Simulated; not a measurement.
## The vacancy V_Al in AlN (F-43m) at charge 0

One charge state (0) of a vacancy in AlN (F-43m), run in a cell of 54 host atoms with 1 Al taken out.

Calculated with an electronic-structure code; plane-wave PAW DFT, r2SCAN; relaxation and single points of a defect supercell.

## (1) Starting point

The cell holds 53 atoms: 26 Al and 27 N. Cell: a = 9.269 Å, b = 9.269 Å, c = 9.269 Å, α = 60.0°, β = 60.0°, γ = 60.0°. It derives from AlN (space group F-43m). Nearest the centre at fractional (0.333, 0.667, 0.667): N34 at 1.89 Å, N30 at 1.89 Å, N18 at 1.89 Å, N35 at 1.89 Å, Al23 at 3.09 Å, Al31 at 3.09 Å, Al5 at 3.09 Å, Al13 at 3.09 Å.

Coordinates:

```xyz
53
Lattice="0.0000 6.5542 6.5542 6.5542 0.0000 6.5542 6.5542 6.5542 0.0000" Properties=species:S:1:pos:R:3 pbc="T T T"
Al    0.0000    0.0000    0.0000
N     1.0924    1.0924    1.0924
Al    2.1847    2.1847    0.0000
N     3.2771    3.2771    1.0924
Al    4.3695    4.3695    0.0000
N     5.4618    5.4618    1.0924
Al    2.1847    0.0000    2.1847
N     3.2771    1.0924    3.2771
Al    4.3695    2.1847    2.1847
N     5.4618    3.2771    3.2771
Al    6.5542    4.3695    2.1847
N     7.6466    5.4618    3.2771
Al    4.3695    0.0000    4.3695
N     5.4618    1.0924    5.4618
Al    6.5542    2.1847    4.3695
N     7.6466    3.2771    5.4618
Al    8.7389    4.3695    4.3695
N     9.8313    5.4618    5.4618
Al    0.0000    2.1847    2.1847
N     1.0924    3.2771    3.2771
Al    2.1847    4.3695    2.1847
N     3.2771    5.4618    3.2771
Al    4.3695    6.5542    2.1847
N     5.4618    7.6466    3.2771
Al    2.1847    2.1847    4.3695
N     3.2771    3.2771    5.4618
Al    4.3695    4.3695    4.3695
N     5.4618    5.4618    5.4618
Al    6.5542    6.5542    4.3695
N     7.6466    7.6466    5.4618
Al    4.3695    2.1847    6.5542
N     5.4618    3.2771    7.6466
Al    6.5542    4.3695    6.5542
N     7.6466    5.4618    7.6466
N     9.8313    7.6466    7.6466
Al    0.0000    4.3695    4.3695
N     1.0924    5.4618    5.4618
Al    2.1847    6.5542    4.3695
N     3.2771    7.6466    5.4618
Al    4.3695    8.7389    4.3695
N     5.4618    9.8313    5.4618
Al    2.1847    4.3695    6.5542
N     3.2771    5.4618    7.6466
Al    4.3695    6.5542    6.5542
N     5.4618    7.6466    7.6466
Al    6.5542    8.7389    6.5542
N     7.6466    9.8313    7.6466
Al    4.3695    4.3695    8.7389
N     5.4618    5.4618    9.8313
Al    6.5542    6.5542    8.7389
N     7.6466    7.6466    9.8313
Al    8.7389    8.7389    8.7389
N     9.8313    9.8313    9.8313
```

Known beforehand: the electronic dielectric constant, 4.64, and the static one, 8.51, computed on the host (DFPT, PBEsol, on the r2SCAN cell), and a cell off the functional's own equilibrium shifts the ionic part.

The cell's shortest repeat is 9.3 Å.

The run is spin-polarised, with the moment locked to 1 μB.

## (2) Geometry, r2SCAN

Each atom starts 0.05 Å or so off its site in a random direction: a symmetric start keeps its symmetry, and would miss off-centre moves and Jahn–Teller distortions. Forces are taken at one point at (¼, ¼, ¼). The electron count is odd, so at least one spin is unpaired; this run locks the moment at 1 μB.

File q0_M1.relax/input.yaml:

```yaml
crystal:
  lattice:
    - [0.0, 6.55418986, 6.55418986]
    - [6.55418986, 0.0, 6.55418986]
    - [6.55418986, 6.55418986, 0.0]
  atoms:
    - { symbol: Al, position: [0.0, 0.0, 0.0] }
    - { symbol: "N", position: [0.08333333, 0.08333333, 0.08333333] }
    - { symbol: Al, position: [0.0, 0.0, 0.33333333] }
    - { symbol: "N", position: [0.08333333, 0.08333333, 0.41666667] }
    - { symbol: Al, position: [0.0, 0.0, 0.66666667] }
    - { symbol: "N", position: [0.08333333, 0.08333333, 0.75] }
    - { symbol: Al, position: [0.0, 0.33333333, 0.0] }
    - { symbol: "N", position: [0.08333333, 0.41666667, 0.08333333] }
    - { symbol: Al, position: [0.0, 0.33333333, 0.33333333] }
    - { symbol: "N", position: [0.08333333, 0.41666667, 0.41666667] }
    - { symbol: Al, position: [0.0, 0.33333333, 0.66666667] }
    - { symbol: "N", position: [0.08333333, 0.41666667, 0.75] }
    - { symbol: Al, position: [0.0, 0.66666667, 0.0] }
    - { symbol: "N", position: [0.08333333, 0.75, 0.08333333] }
    - { symbol: Al, position: [0.0, 0.66666667, 0.33333333] }
    - { symbol: "N", position: [0.08333333, 0.75, 0.41666667] }
    - { symbol: Al, position: [0.0, 0.66666667, 0.66666667] }
    - { symbol: "N", position: [0.08333333, 0.75, 0.75] }
    - { symbol: Al, position: [0.33333333, 0.0, 0.0] }
    - { symbol: "N", position: [0.41666667, 0.08333333, 0.08333333] }
    - { symbol: Al, position: [0.33333333, 0.0, 0.33333333] }
    - { symbol: "N", position: [0.41666667, 0.08333333, 0.41666667] }
    - { symbol: Al, position: [0.33333333, 0.0, 0.66666667] }
    - { symbol: "N", position: [0.41666667, 0.08333333, 0.75] }
    - { symbol: Al, position: [0.33333333, 0.33333333, 0.0] }
    - { symbol: "N", position: [0.41666667, 0.41666667, 0.08333333] }
    - { symbol: Al, position: [0.33333333, 0.33333333, 0.33333333] }
    - { symbol: "N", position: [0.41666667, 0.41666667, 0.41666667] }
    - { symbol: Al, position: [0.33333333, 0.33333333, 0.66666667] }
    - { symbol: "N", position: [0.41666667, 0.41666667, 0.75] }
    - { symbol: Al, position: [0.33333333, 0.66666667, 0.0] }
    - { symbol: "N", position: [0.41666667, 0.75, 0.08333333] }
    - { symbol: Al, position: [0.33333333, 0.66666667, 0.33333333] }
    - { symbol: "N", position: [0.41666667, 0.75, 0.41666667] }
    - { symbol: "N", position: [0.41666667, 0.75, 0.75] }
    - { symbol: Al, position: [0.66666667, 0.0, 0.0] }
    - { symbol: "N", position: [0.75, 0.08333333, 0.08333333] }
    - { symbol: Al, position: [0.66666667, 0.0, 0.33333333] }
    - { symbol: "N", position: [0.75, 0.08333333, 0.41666667] }
    - { symbol: Al, position: [0.66666667, 0.0, 0.66666667] }
    - { symbol: "N", position: [0.75, 0.08333333, 0.75] }
    - { symbol: Al, position: [0.66666667, 0.33333333, 0.0] }
    - { symbol: "N", position: [0.75, 0.41666667, 0.08333333] }
    - { symbol: Al, position: [0.66666667, 0.33333333, 0.33333333] }
    - { symbol: "N", position: [0.75, 0.41666667, 0.41666667] }
    - { symbol: Al, position: [0.66666667, 0.33333333, 0.66666667] }
    - { symbol: "N", position: [0.75, 0.41666667, 0.75] }
    - { symbol: Al, position: [0.66666667, 0.66666667, 0.0] }
    - { symbol: "N", position: [0.75, 0.75, 0.08333333] }
    - { symbol: Al, position: [0.66666667, 0.66666667, 0.33333333] }
    - { symbol: "N", position: [0.75, 0.75, 0.41666667] }
    - { symbol: Al, position: [0.66666667, 0.66666667, 0.66666667] }
    - { symbol: "N", position: [0.75, 0.75, 0.75] }
  host:
    repeats: [3, 3, 3]
    atoms:
      - { symbol: Al, position: [0.0, 0.0, 0.0] }
      - { symbol: "N", position: [0.25, 0.25, 0.25] }
basis:
  ecutwfc: 500
  xc_grid: 2
hamiltonian:
  xc: r2scan
  pseudopotentials: { kind: paw, paw: { folder: soft_1 } }
kpoints:
  mp_grid: { grid: [1, 1, 1], shift: [0.25, 0.25, 0.25] }
magnetization:
  spin_polarized: true
  initial_magnetization: 1
  spin_locking: { lock_magnetization: hard }
scf:
  occupations: { method: fixed }
  max_iter: 100
output:
  forces: true
  charged_corrections:
    epsilon: 4.64
    static_epsilon: 8.51
    defect_position: [0.333333, 0.666667, 0.666667]
relax:
  f_tol: 0.02
  max_steps: 80
  random_displacement: { amplitude: 0.05, seed: 6630 }
checkpoint:
  write: "../q0_M1.relax.run"
  compress: false
  write_wavefunctions: true
  write_every: 100000
```

Command:

```bash
dft run input.yaml --threads 4 --pin off --max-ram 7536MiB --backend cpu --events-out ev --progress --plain --runs-dir out
```

Numbers of over 12 decimals in the logs are rounded to 6 here.

The program printed:

```text
[... repeated set-up lines and file paths are left out, and long positions are rounded to six places ...]
Warning: This run holds its total moment fixed (magnetization.spin_locking.lock_magnetization: hard) and mixes its density by anderson or broyden (scf.mixing.algorithm, typed or taken by auto). [...]
Engine: dft, aarch64-unknown-linux-gnu
Pseudopotentials: kind: paw
Pseudopotential: Al, paw, valence charge 3, recommended cutoff 500 eV (meta_gga), soft_1/Al.paw
Pseudopotential: N, paw, valence charge 5, recommended cutoff 500 eV (meta_gga), soft_1/N.paw
Functional definition: r2SCAN
  parameter k0 = 0.174
  parameter k1 = 0.065
  parameter a1 = 4.9479
  exchange = r2scan_x(k0 = k0, k1 = k1, a1 = a1)
  correlation = r2scan_c
Crystal: 53 atoms, lattice volume = 563.102 Å³
Basis set: ecut = 500 eV, 14331 PW (Γ), exchange–correlation on 144×144×144 points (8 copies of the dense FFT grid, shifted against one another)
Bands: 160, of which v1, the nominal top of the filled ones, is band 107 counted from 1 (106 counted from 0)
Symmetry: 1 space group operations
k-points: 1
Non-local potential: Al, projectors of the file, l = 0: 2, l = 1: 2, l = 2: 1
Non-local potential: N, projectors of the file, l = 0: 2, l = 1: 2, l = 2: 1
PAW form: soft (Blöchl's): semilocal exchange-correlation on the pseudo side does not see the compensation charge
PAW frozen core: Al, regenerated for the run's functional (the file was generated under x = pbe(κ = 0.804, μ = 0.219515), c = pbe(β = 0.066725))
PAW frozen core: N, regenerated for the run's functional (the file was generated under x = pbe(κ = 0.804, μ = 0.219515), c = pbe(β = 0.066725))
PAW one-centre angular grid: Al, 302 points (default); XC on 160 Gauss nodes
PAW one-centre angular grid: N, 302 points (default); XC on 160 Gauss nodes
Initial density: superposition of atomic densities (chi_scale 0.1, normalization cell, long waves kept (reshape's long-wave potential 0.14 eV rms))
Starting moments: Σ|m| = 1 μB on 53 of 53 sites
Initial wavefunctions: pseudopotential atomic-orbital guess
Functional: x = r2scan, c = r2scan; τ floored in thin density (d = 2e-4 eV/Å³)
SCF iter   1: F=—  HF=-24539.709209 eV  |F-HF|=—  |Δ(HF+E_count)|=         —  Δρ=6.89e-2 (↑6.77e-2 ↓6.89e-2)  dr2=1.28e2  dr2_τ=3.57e0  dr2_m=2.76e-1  M=1.000 μB ∫|m|=1.017 μB  β_m=1.20  ethr=3.10e-3  ⟨swp⟩=5.0  Hψ=1050  notcnv=0  defer=102
preconditioner: auto → Resta (q_TF=auto, 2.320 Å⁻¹)  ε∞=3.3  [insulator: Δε(μ)=0.111 eV  Ē_g=15.070 eV  n_scr=112 (ndim 8)  ℏωp=22.8 eV  f_vac=0.000  ε∞_Penn≈3.3]
spin=Collinear: Resta preconditioning applied to the charge; magnetization (m = ρ↑ − ρ↓) channel mixes plain (no charge-response kernel on spin).
SCF iter   2: F=—  HF=-24517.084614 eV  |F-HF|=—  |Δ(HF+E_count)|=    2.26e1  Δρ=4.11e-2 (↑4.05e-2 ↓4.11e-2)  dr2=4.84e1  dr2_τ=5.74e-1  dr2_m=6.44e-2  M=1.000 μB ∫|m|=1.256 μB  β_m=1.20  ethr=3.10e-3  ⟨swp⟩=3.0  Hψ=560  notcnv=0  defer=103  κ⁻¹=1.0e0(r=1)
SCF iter   3: F=—  HF=-24513.860810 eV  |F-HF|=—  |Δ(HF+E_count)|=    3.22e0  Δρ=2.78e-2 (↑2.78e-2 ↓2.67e-2)  dr2=1.96e1  dr2_τ=4.59e-1  dr2_m=3.14e-2  M=1.000 μB ∫|m|=1.467 μB  β_m=1.20  ethr=3.10e-3  ⟨swp⟩=3.0  Hψ=484  notcnv=0  defer=100  κ⁻¹=3.7e-1(r=2)
SCF iter   4: F=—  HF=-24512.986859 eV  |F-HF|=—  |Δ(HF+E_count)|=   8.74e-1  Δρ=1.87e-2 (↑1.87e-2 ↓1.83e-2)  dr2=6.59e0  dr2_τ=7.03e-2  dr2_m=9.39e-2  M=1.000 μB ∫|m|=2.097 μB  β_m=1.20  ethr=3.10e-3  ⟨swp⟩=2.0  Hψ=473  notcnv=0  defer=100  κ⁻¹=1.4e-2(r=3)
SCF iter   5: F=—  HF=-24513.157111 eV  |F-HF|=—  |Δ(HF+E_count)|=   1.70e-1  Δρ=9.83e-3 (↑9.46e-3 ↓9.83e-3)  dr2=1.06e0  dr2_τ=1.84e-2  dr2_m=2.82e-2  M=1.000 μB ∫|m|=2.698 μB  β_m=1.20  ethr=3.10e-3  ⟨swp⟩=2.5  Hψ=450  notcnv=0  defer=101  κ⁻¹=5.2e-3(r=4)
SCF iter   6: F=—  HF=-24513.332849 eV  |F-HF|=—  |Δ(HF+E_count)|=   1.76e-1  Δρ=7.21e-3 (↑4.46e-3 ↓7.21e-3)  dr2=5.14e-1  dr2_τ=8.57e-3  dr2_m=4.98e-2  M=1.000 μB ∫|m|=2.999 μB  β_m=1.20  ethr=4.96e-4  ⟨swp⟩=3.0  Hψ=450  notcnv=0  defer=103  κ⁻¹=9.5e-4(r=5)
SCF iter   7: F=—  HF=-24513.537382 eV  |F-HF|=—  |Δ(HF+E_count)|=   2.05e-1  Δρ=5.95e-3 (↑2.90e-3 ↓5.95e-3)  dr2=5.56e-1  dr2_τ=5.16e-3  dr2_m=2.17e-2  M=1.000 μB ∫|m|=3.071 μB  β_m=1.20  ethr=2.41e-4  ⟨swp⟩=3.0  Hψ=463  notcnv=0  defer=103  κ⁻¹=4.7e-4(r=6)
SCF iter   8: F=—  HF=-24513.553882 eV  |F-HF|=—  |Δ(HF+E_count)|=   1.65e-2  Δρ=3.75e-3 (↑2.94e-3 ↓3.75e-3)  dr2=3.33e-1  dr2_τ=2.37e-3  dr2_m=1.98e-3  M=1.000 μB ∫|m|=3.079 μB  β_m=1.20  ethr=2.41e-4  ⟨swp⟩=2.5  Hψ=453  notcnv=0  defer=103  κ⁻¹=2.8e-4(r=7)
SCF iter   9: F=—  HF=-24513.563103 eV  |F-HF|=—  |Δ(HF+E_count)|=   9.22e-3  Δρ=1.69e-3 (↑1.69e-3 ↓1.37e-3)  dr2=6.26e-2  dr2_τ=5.39e-4  dr2_m=6.12e-4  M=1.000 μB ∫|m|=3.081 μB  β_m=1.20  ethr=1.56e-4  ⟨swp⟩=2.0  Hψ=328  notcnv=0  defer=103  κ⁻¹=4.8e-5(r=8)
SCF iter  10: F=—  HF=-24513.572064 eV  |F-HF|=—  |Δ(HF+E_count)|=   8.96e-3  Δρ=8.75e-4 (↑8.75e-4 ↓7.89e-4)  dr2=1.15e-2  dr2_τ=1.78e-4  dr2_m=6.97e-4  M=1.000 μB ∫|m|=3.076 μB  β_m=1.20  ethr=2.94e-5  ⟨swp⟩=2.5  Hψ=393  notcnv=0  defer=103  κ⁻¹=7.4e-5(r=8)
[...]
relax step   3: F+E_penalty+E_count = -24515.84905813 eV  Δ(F+E_penalty+E_count) = -4.820e-1 eV  max|allowed force component| = 5.064e-1 eV/Å  Δτ_max = 0.2000 Å  (8 SCF iters, dr2 threshold 6.33e-5 eV, accepted)
relax step   4: F+E_penalty+E_count = -24515.99499349 eV  Δ(F+E_penalty+E_count) = -1.459e-1 eV  max|allowed force component| = 1.466e-1 eV/Å  Δτ_max = 0.0917 Å  (8 SCF iters, dr2 threshold 5.95e-5 eV, accepted)
relax step   5: F+E_penalty+E_count = -24516.00232013 eV  Δ(F+E_penalty+E_count) = -7.327e-3 eV  max|allowed force component| = 3.027e-2 eV/Å  Δτ_max = 0.0065 Å  (8 SCF iters, dr2 threshold 1.80e-6 eV, accepted)
[...]
relax step   6: F+E_penalty+E_count = -24516.00275393 eV  Δ(F+E_penalty+E_count) = -4.338e-4 eV  max|allowed force component| = 9.058e-3 eV/Å  Δτ_max = 0.0023 Å  (8 SCF iters, accepted)
NSCF: frozen V_eff on 1 k-points
the band table was solved once a step of the walk had ended and its energy, with any forces and stress, was formed, with the checks that follow a solve (1911 applications of the Hamiltonian). They found nothing against the state; [...]
iter 1 solved again at ethr=1.33e-11 eV; its pass at ethr=3.10e-3 eV (dr2=2.82e-8 eV) is discarded
SCF iter   1: F=—  HF=-24516.002754 eV  |F-HF|=—  |Δ(HF+E_count)|=         —  Δρ=1.45e-6 (↑1.30e-6 ↓1.45e-6)  dr2=2.82e-8  dr2_τ=3.34e-10  dr2_m=9.46e-10  M=1.000 μB ∫|m|=3.117 μB  β_m=1.20  ethr=1.33e-11  ⟨swp⟩=1.0  Hψ=888  notcnv=0
SCF iter   2: F=-24516.002754 eV  HF=-24516.002754 eV  |F-HF|=4.71e-9  |Δ(HF+E_count)|=   6.16e-9  Δρ=9.98e-7 (↑9.32e-7 ↓9.98e-7)  dr2=1.48e-8  dr2_τ=1.33e-10  dr2_m=1.24e-10  M=1.000 μB ∫|m|=3.117 μB  ethr=1.32e-11  ⟨swp⟩=2.5  Hψ=542  notcnv=0
SCF 7 converged in 2 iterations: F = -24516.002754 eV  dr2 = 1.48e-8
NSCF: frozen V_eff on 1 k-points
the band table was solved once a step of the walk had ended and its energy, with any forces and stress, was formed, with the checks that follow a solve (1295 applications of the Hamiltonian). They found nothing against the state; [...]
SCF converged after 2 iterations
Stability not checked: this state was not tested for a lower state beside it, because the mixer in use, unlike msr1, does not test its closes by its own steps (another_mixer; see scf.mixing.algorithm and scf.lower_state_search)
Magnetization: 1.0000 μB (107.0000 up, 106.0000 down)
Absolute magnetization: 3.1236 μB (∫|ρ↑−ρ↓|, with the PAW one-centre terms)
Spin contamination: 1.0217 ħ² per cell (⟨S²⟩ above its minimum at these occupations)
Per-site moments (μB) at R_I (Å): [(-2.264268994597873e-5, 0.779501), (-0.000919092, 0.780092), (-2.271584233392906e-5, 0.779760), [... 50 left out ...]
Free energy (F): -24516.002754 eV
Harris-Foulkes:  -24516.002754 eV  (|F-HF|=4.71e-9)
Internal energy: -24516.002754 eV  (E = F + TS)
E sigma→0 (E₀):  -24516.002754 eV
Fermi energy:    7.074540 (↑ 6.555700, ↓ 7.074540) eV
--- Per-component energies (eV) ---
  E_band       = 232.835592
  E_kinetic    = 4231.931548
  E_local      = -5881.331961  (includes V_loc(G=0)·N_el)
  E_nonlocal   = 1171.944853
  E_hartree    = 2173.060987
  E_xc         = -2558.599503
  E_vxc        = -3141.743574  (∫ρ·V_xc dr)
  E_paw        = -15860.578108  (= ΣΔE_a)
  E_vpaw       = -662.121994  (= ΣTr[D̂ρ^β])
  E_aug_tail   = -0.000219  (compensation charges beyond the density's cutoff)
  E_vtau       = 168.035052  (kinetic-family band-sum trace: ∫τ·v_τ [+ j·A + Jᵃ·Aᵃ] dr)
  E_ewald      = -7790.069290
  E_core_change = -2.361060  (= ΣΔE_core)
  E_smearing   = -0.000000  (= −TS)
  E_closure    = -0.000000  (closes the sum)
  Σ components = -24516.002754   (vs F -24516.002754, Δ=0.00e0)
--- Forces (eV/Å), atoms counted from 1 ---
  atom   1  Al    -0.00008277     0.00122507    -0.00288435
  atom   2  N      0.00140418    -0.00079001     0.00330741
  [... 2 atoms left out ...]
  atom   5  Al    -0.00247452     0.00445197    -0.00129269
  [... 7 atoms left out ...]
  atom  13  Al     0.00271649    -0.00763535    -0.00325669
  [... 4 atoms left out ...]
  atom  18  N      0.00015648     0.00191447     0.00335727
  [... 4 atoms left out ...]
  atom  23  Al    -0.00393781     0.00479030    -0.00007884
  [... 1 atom left out ...]
  atom  25  Al     0.00255593    -0.00134027    -0.00269369
  [... 4 atoms left out ...]
  atom  30  N      0.00011464     0.00287725    -0.00113375
  atom  31  Al    -0.00507880    -0.00219317     0.00260967
  [... 2 atoms left out ...]
  atom  34  N     -0.00194832    -0.00245185    -0.00151843
  atom  35  N     -0.00248620     0.00147856    -0.00176997
  [... 16 atoms left out ...]
  atom  52  Al     0.00926353    -0.00358751    -0.00615673
  [... 1 atom left out ...]
  max |Σ_I F_I| component: 1.15e-2 eV/Å
--- Band table (eV) ---
  k-point 0 ↑: bands = ["-9.2827", "-8.5604", "-8.1643", "-8.1430", [... 152 left out ...] "17.7430", "17.7796", "17.8411", "18.2630"]
  k-point 0 ↓: bands = ["-9.2678", "-8.5721", "-8.2488", "-8.1263", [... 152 left out ...] "17.7944", "17.8105", "17.8741", "18.2849"]
--- Relaxed structure (6 steps of the walk, 6 accepted, 0 SCFs on fresh bases) ---
  F+E_penalty+E_count = -24516.00275393 eV   max|allowed force component| = 9.058e-3 eV/Å
  atoms:
    - { symbol: Al, position: [0.000369, -0.000355, -0.000537] }
    - { symbol: N, position: [0.083878, 0.083180, 0.083055] }
    [... 2 atoms left out ...]
    - { symbol: Al, position: [-0.000623, 0.005918, 0.663416] }
    [... 7 atoms left out ...]
    - { symbol: Al, position: [-0.000451, 0.663546, 0.005682] }
    [... 4 atoms left out ...]
    - { symbol: N, position: [0.047638, 0.761909, 0.761726] }
    [... 4 atoms left out ...]
    - { symbol: Al, position: [0.332039, 0.003564, 0.663966] }
    [... 1 atom left out ...]
    - { symbol: Al, position: [0.332291, 0.334640, 0.001217] }
    [... 4 atoms left out ...]
    - { symbol: N, position: [0.425306, 0.390843, 0.758825] }
    - { symbol: Al, position: [0.332128, 0.664152, 0.003333] }
    [... 2 atoms left out ...]
    - { symbol: N, position: [0.425505, 0.759079, 0.390396] }
    - { symbol: N, position: [0.427181, 0.760463, 0.760209] }
    [... 16 atoms left out ...]
    - { symbol: Al, position: [0.669998, 0.664519, 0.664326] }
    [... 1 atom left out ...]
```

It took 1.8 min on 4 threads of Arm Neoverse V2, shared host; peak memory 1.8 GiB; 7 min of CPU time.

The steps of the relaxation:

| step | energy less that of the first step (eV) | largest force component (eV/Å) |
| --- | --- | --- |
| 1 | 0.0000 | 2.0889 |
| 2 | -1.7884 | 1.0061 |
| 3 | -2.2703 | 0.5064 |
| 4 | -2.4163 | 0.1466 |
| 5 | -2.4236 | 0.0303 |
| 6 | -2.4240 | 0.0091 |

The atoms that moved most (Å, from the sites as typed, ahead of the random displacement):

| atom | dx | dy | dz | length |
| --- | --- | --- | --- | --- |
| N18 | 0.156 | -0.157 | -0.157 | 0.271 |
| N35 | 0.137 | 0.136 | 0.137 | 0.237 |
| N34 | -0.111 | -0.114 | 0.117 | 0.197 |
| N30 | -0.110 | 0.115 | -0.113 | 0.195 |
| Al17 | -0.036 | -0.024 | -0.024 | 0.049 |
| Al5 | 0.019 | -0.025 | 0.034 | 0.046 |
| Al13 | 0.018 | 0.035 | -0.024 | 0.046 |
| Al23 | 0.007 | -0.026 | 0.014 | 0.030 |

The largest force component ends at 0.0091 eV/Å, within the tolerance of 0.02 eV/Å. The energy fell by 2.42 eV, counted from the randomly displaced start.

The atoms nearest to the centre after the run:

| atom | distance (Å) |
| --- | --- |
| N30 | 2.087 |
| N34 | 2.091 |
| N35 | 2.128 |
| N18 | 2.162 |
| Al46 | 3.088 |
| Al25 | 3.089 |
| Al50 | 3.091 |
| Al21 | 3.092 |
| Al29 | 3.092 |
| Al33 | 3.094 |
| Al52 | 3.100 |
| Al31 | 3.103 |
| Al23 | 3.104 |
| Al13 | 3.118 |
| Al5 | 3.120 |
| Al17 | 3.123 |

(Continued in part 2 of 2.)

[Logs are printed without paths, hosts, clocks, repeated set-up lines and the standing remarks that a program may print on its own settings, such as how far it seeks lower states.]

[Hosts, paths, dates, database ids (printed as entryN), source tags and the programs' standing remarks are cut or masked in the printed files.]

[A defect's name tells the site on which it was built; relaxed atoms can leave that site.]

[For some hosts the program warned that the k-mesh of the response run may be too coarse for force constants and the static dielectric constant; such warnings are not shown here.]
